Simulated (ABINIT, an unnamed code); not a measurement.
# Quasiparticle gap of BeSe (F-43m) in ABINIT, part 3 of 3

Wanted: ground state, empty states, screening and self-energy for BeSe (F-43m).

ABINIT 10.8.3.22 (patched build); PBE and many-body steps on it, plane waves. Known limits of the many-body steps: not at the basis limit; exchange with frozen shells missing; no spin-orbit coupling; coarse k mesh.

So far. Step 4 (Empty states on the mesh, 4×4×4 mesh, 91 bands): On this mesh the gap is 2.536 eV. Step 5 (Screening, 4×4×4 mesh, 83 bands, screening to 176.9 eV): Local fields lower ε∞ by 12 %. On a Γ-centred mesh this coarse the value itself is usually too large, while a short band sum pulls it down.

The database entry behind the starting cell differs from later determinations by our own check (about 1.3 % short), so it need not match the best structure at ambient conditions.

**6. Self-energy, 4×4×4 mesh, 83 bands, screening to 176.9 eV**

The self-energy is evaluated for the states that the input lists, and the levels follow from it, in one-shot runs by the linearised quasiparticle equation.

This step: G0W0 on PBE, plane waves, norm-conserving pseudopotentials.

The input, run.abi:

```
acell 3*1.0 Angstrom
rprim 
  -0.000000000000 2.535000000000 2.535000000000
  2.535000000000 0.000000000000 2.535000000000
  2.535000000000 2.535000000000 -0.000000000000
ntypat 2
znucl 4 34
natom 2
typat 1 2
xred 
  0.000000000000 0.000000000000 0.000000000000
  0.250000000000 0.250000000000 0.250000000000
pp_dirpath "pseudos"
pseudos "Be.upf, Se.upf"
ecut 39
ngkpt 4 4 4
nshiftk 1
shiftk 0 0 0
kptopt 1
chksymbreak 0
istwfk *1
occopt 1
irdwfk 1
optdriver 4
nband 83
gwcalctyp 0
ecutsigx 39
symsigma 1
nkptgw 2
kptgw 
  0.0000000000 0.0000000000 0.0000000000
  0.5000000000 0.5000000000 0.0000000000
bdgw 
  8 14
  9 12
ecuteps 6.5
irdscr 1
ppmodel 1
indata_prefix "in"
outdata_prefix "out"
tmpdata_prefix "tmp"
```

On the command line:

```sh
$ abinit run.abi > log
```

Numbers of over 12 decimals in the logs are rounded to 6 here.

The program printed:

```text
.Version 10.8.3.22 of ABINIT. v10.8.2 released Aug 2026.

 Symmetries : space group F-4 3 m (#216); Bravais cF (face-center cubic)
[... echo of the input left out ...]
== DATASET  1 ==================================================================
-   mpi_nproc: 1, omp_nthreads: -1 (-1 if OMP is not activated)

--- !DatasetInfo
iteration_state: {dtset: 1, }
dimensions: {natom: 2, nkpt: 8, mband: 83, nsppol: 1, nspinor: 1, nspden: 1, mpw: 2637, }
cutoff_energies: {ecut:  39.0, pawecutdg:  -1.0, }
electrons: {nelect:   2.00000000E+01, charge:   0.00000000E+00, occopt:   1.00000000E+00, tsmear:   1.00000000E-02, }

 SIGMA: Calculation of the GW corrections

 Based on a program developped by R.W. Godby, V. Olevano, G. Onida, and L. Reining.
 Incorporated in ABINIT by V. Olevano, G.-M. Rignanese, and M. Torrent.
.Using double precision arithmetic ; gwpc =  8

[... cell and pseudopotentials left out ...]
--------------------------------------------------------------------------------

 ==== K-mesh for the wavefunctions ====
 Number of points in the irreducible wedge :     8
[... list of points left out ...]
 Together with 24 symmetry operations and time-reversal symmetry
 yields    64 points in the full Brillouin Zone.

 ==== Q-mesh for screening function ====
 Number of points in the irreducible wedge :     8
[... list of points left out ...]
 Together with 24 symmetry operations and time-reversal symmetry
 yields    64 points in the full Brillouin Zone.

 vcoul_init : cutoff-mode = AUXILIARY_FUNCTION
 q-points for optical limit:   1
     1)      0.000010    0.000020    0.000030
 setmesh: FFT mesh size selected  =    40x   40x   40
          total number of points  =        64000

 Number of electrons calculated from density =   20.0000; Expected =   20.0000
 average of density, n =  0.090964
 r_s =    1.3794
 omega_plasma =   29.0931 [eV]

 === KS Band Gaps ===
  >>>> For spin  1
   Minimum direct gap =   4.6980 [eV], located at k-point      :   0.0000  0.0000  0.0000
   Fundamental gap    =   2.5364 [eV], Top of valence bands at :   0.0000  0.0000  0.0000
                                       Bottom of conduction at :   0.5000  0.5000  0.0000
 SIGMA fundamental parameters:
 PLASMON POLE MODEL  1
 number of plane-waves for SigmaX                 2637
 number of plane-waves for SigmaC and W            169
 number of plane-waves for wavefunctions          2637
 number of bands                                    83
 number of independent spin polarizations            1
 number of spinorial components                      1
 number of k-points in IBZ                           8
 number of q-points in IBZ                           8
 number of symmetry operations                      24
 number of k-points in BZ                           64
 number of q-points in BZ                           64
 number of frequencies for dSigma/dE                 9
 frequency step for dSigma/dE [eV]                0.25
 number of omega for Sigma on real axis              0
 max omega for Sigma on real axis  [eV]           0.00
 zcut for avoiding poles [eV]                     0.10

 EPSILON^-1 parameters (SCR file):
 dimension of the eps^-1 matrix on file            169
 dimension of the eps^-1 matrix used               169
 number of plane-waves for wavefunctions          2637
 number of bands                                    83
 number of q-points in IBZ                           8
 number of frequencies                               2
 number of real frequencies                          1
 number of imag frequencies                          1

 matrix elements of self-energy operator (all in [eV])

 Perturbative Calculation

--- !SelfEnergy_ee
iteration_state: {dtset: 1, }
kpoint     : [   0.000,    0.000,    0.000, ]
spin       : 1
KS_gap     :    4.698
QP_gap     :    6.470
Delta_QP_KS:    1.772
data: !SigmaeeData |
     Band     E0 <VxcDFT>   SigX SigC(E0)      Z dSigC/dE  Sig(E)    E-E0       E
        8   4.095 -14.348 -18.023   1.801   0.810  -0.234 -15.867  -1.519   2.575
        9   4.095 -14.348 -18.023   1.801   0.810  -0.234 -15.867  -1.519   2.575
       10   4.095 -14.348 -18.023   1.801   0.810  -0.234 -15.867  -1.519   2.575
       11   8.793 -12.390  -7.761  -4.320   0.819  -0.222 -12.137   0.253   9.046
       12   9.119 -10.924  -5.780  -4.308   0.816  -0.225 -10.242   0.682   9.801
       13   9.119 -10.924  -5.780  -4.308   0.816  -0.225 -10.242   0.682   9.801
       14   9.119 -10.924  -5.780  -4.308   0.816  -0.225 -10.242   0.682   9.801

--- !SelfEnergy_ee
iteration_state: {dtset: 1, }
kpoint     : [   0.500,    0.500,    0.000, ]
spin       : 1
KS_gap     :    5.347
QP_gap     :    7.123
Delta_QP_KS:    1.776
data: !SigmaeeData |
     Band     E0 <VxcDFT>   SigX SigC(E0)      Z dSigC/dE  Sig(E)    E-E0       E
        9   1.285 -12.815 -17.053   2.354   0.798  -0.253 -14.319  -1.504  -0.220
       10   1.285 -12.815 -17.053   2.354   0.798  -0.253 -14.319  -1.504  -0.220
       11   6.631  -9.438  -5.262  -3.848   0.828  -0.207  -9.166   0.272   6.903
       12   8.295 -10.266  -5.601  -4.034   0.823  -0.215  -9.746   0.520   8.815

== END DATASET(S) ==============================================================
================================================================================

 -outvars: echo values of variables after computation  --------
           etotal      0.0000000000E+00
            nband          83
             nkpt           8
          spgroup         216
 [... the other variables as echoed above ...]

 Calculation completed.
```

Numbers from this step:

| Property | Result |
| --- | --- |
| G0W0 gap on the points computed | 4.328 eV |
| starting gap on the mesh | 2.536 eV |
| k of the valence top | 0, 0, 0 |
| k of the conduction bottom | 0.5, 0.5, 0 |
| Z at the valence top | 0.81 |
| Z at the conduction bottom | 0.828 |
| least direct G0W0 gap on the computed points | 6.471 eV |

The gap on the mesh goes from 2.54 eV to 4.33 eV, a correction of +1.79 eV.

Limits: finite bands, cutoff and mesh; exchange with frozen shells missing; no spin-orbit coupling; coarse k mesh. v1 is the top filled band, c1 the lowest empty one. The levels before and after the correction (eV, zero at the valence-band top of each column):

```tsv
	conduction bottom	valence top
Kohn-Sham	2.54	0.00
G0W0	4.33	0.00
```

```tsv
	level	energy (eV)
Kohn-Sham	Γ v3-v1	0.000
Kohn-Sham	Γ c1	4.698
Kohn-Sham	Γ c2-c4	5.024
Kohn-Sham	(0.5 0.5 0) v2-v1	-2.810
Kohn-Sham	(0.5 0.5 0) c1	2.536
Kohn-Sham	(0.5 0.5 0) c2	4.200
G0W0	Γ v3-v1	0.000
G0W0	Γ c1	6.471
G0W0	Γ c2-c4	7.226
G0W0	(0.5 0.5 0) v2-v1	-2.795
G0W0	(0.5 0.5 0) c1	4.328
G0W0	(0.5 0.5 0) c2	6.240
```

**8. Results**

```json
{"PBE gap": "2.54 eV, indirect", "G0W0 gap on the mesh": "4.33 eV", "GW settings": "4×4×4 mesh, 83 bands, screening to 176.9 eV, Godby-Needs plasmon pole", "known limits": "not at the basis limit; exchange with frozen shells missing; no spin-orbit coupling; coarse k mesh"}
```

G0W0 moves the gap on the mesh from 2.54 eV to 4.33 eV (+1.79 eV), with Z of 0.81 and 0.83 at the edges. Local fields lower the RPA ε∞ on this mesh from 7.89 to 6.91; a Γ-centred mesh this coarse tends to raise both, most where the direct gap is narrow, while a short band sum lowers them. Only 2 of the mesh's irreducible points were corrected, so a valley elsewhere could overtake. Bands and cutoff are finite, so the gap is not at the basis limit. The miss can reach some tenths of an eV and take either sign; the mesh is an error of its own. In the G0W0 run levels were corrected at 2 k points alone, so a gap called «on the mesh» is the least over those, and an edge elsewhere would be missed. The 4×4×4 mesh is coarse for this cell, which bears on the long-range parts of exchange and screening. The norm-conserving file of at least one element keeps a d shell over frozen s and p shells of the same row. Exchange with those shells is missing from the self-energy, an error of 0.3 to 0.9 eV in cases checked, whose sign depends on which edge lies on those atoms. The many-body steps are scalar-relativistic: spin-orbit coupling is not in them.

[Paths, hosts, dates, memory and timing lines, banners, echoed tables and standing remarks are left out of the program output.]

[Logs are printed without paths, hosts, clocks, repeated set-up lines and the standing remarks that a program may print on its own settings, such as how far it seeks lower states.]

[Runs of the session that timed out or met a known fault of the program may be left out.]

[Hosts, paths, dates, database ids (printed as entryN), source tags and the programs' standing remarks are cut or masked in the printed files.]

[G0W0 gaps are taken among the corrected bands and points alone; a level outside them can change the order at an edge.]

[Where the unnamed code stands beside ABINIT at settings called matched, ABINIT's density can come from a denser mesh and the files from another edition; pairs whose starting gaps differed by over 0.03 eV were left out, so agreement reads better than it is.]
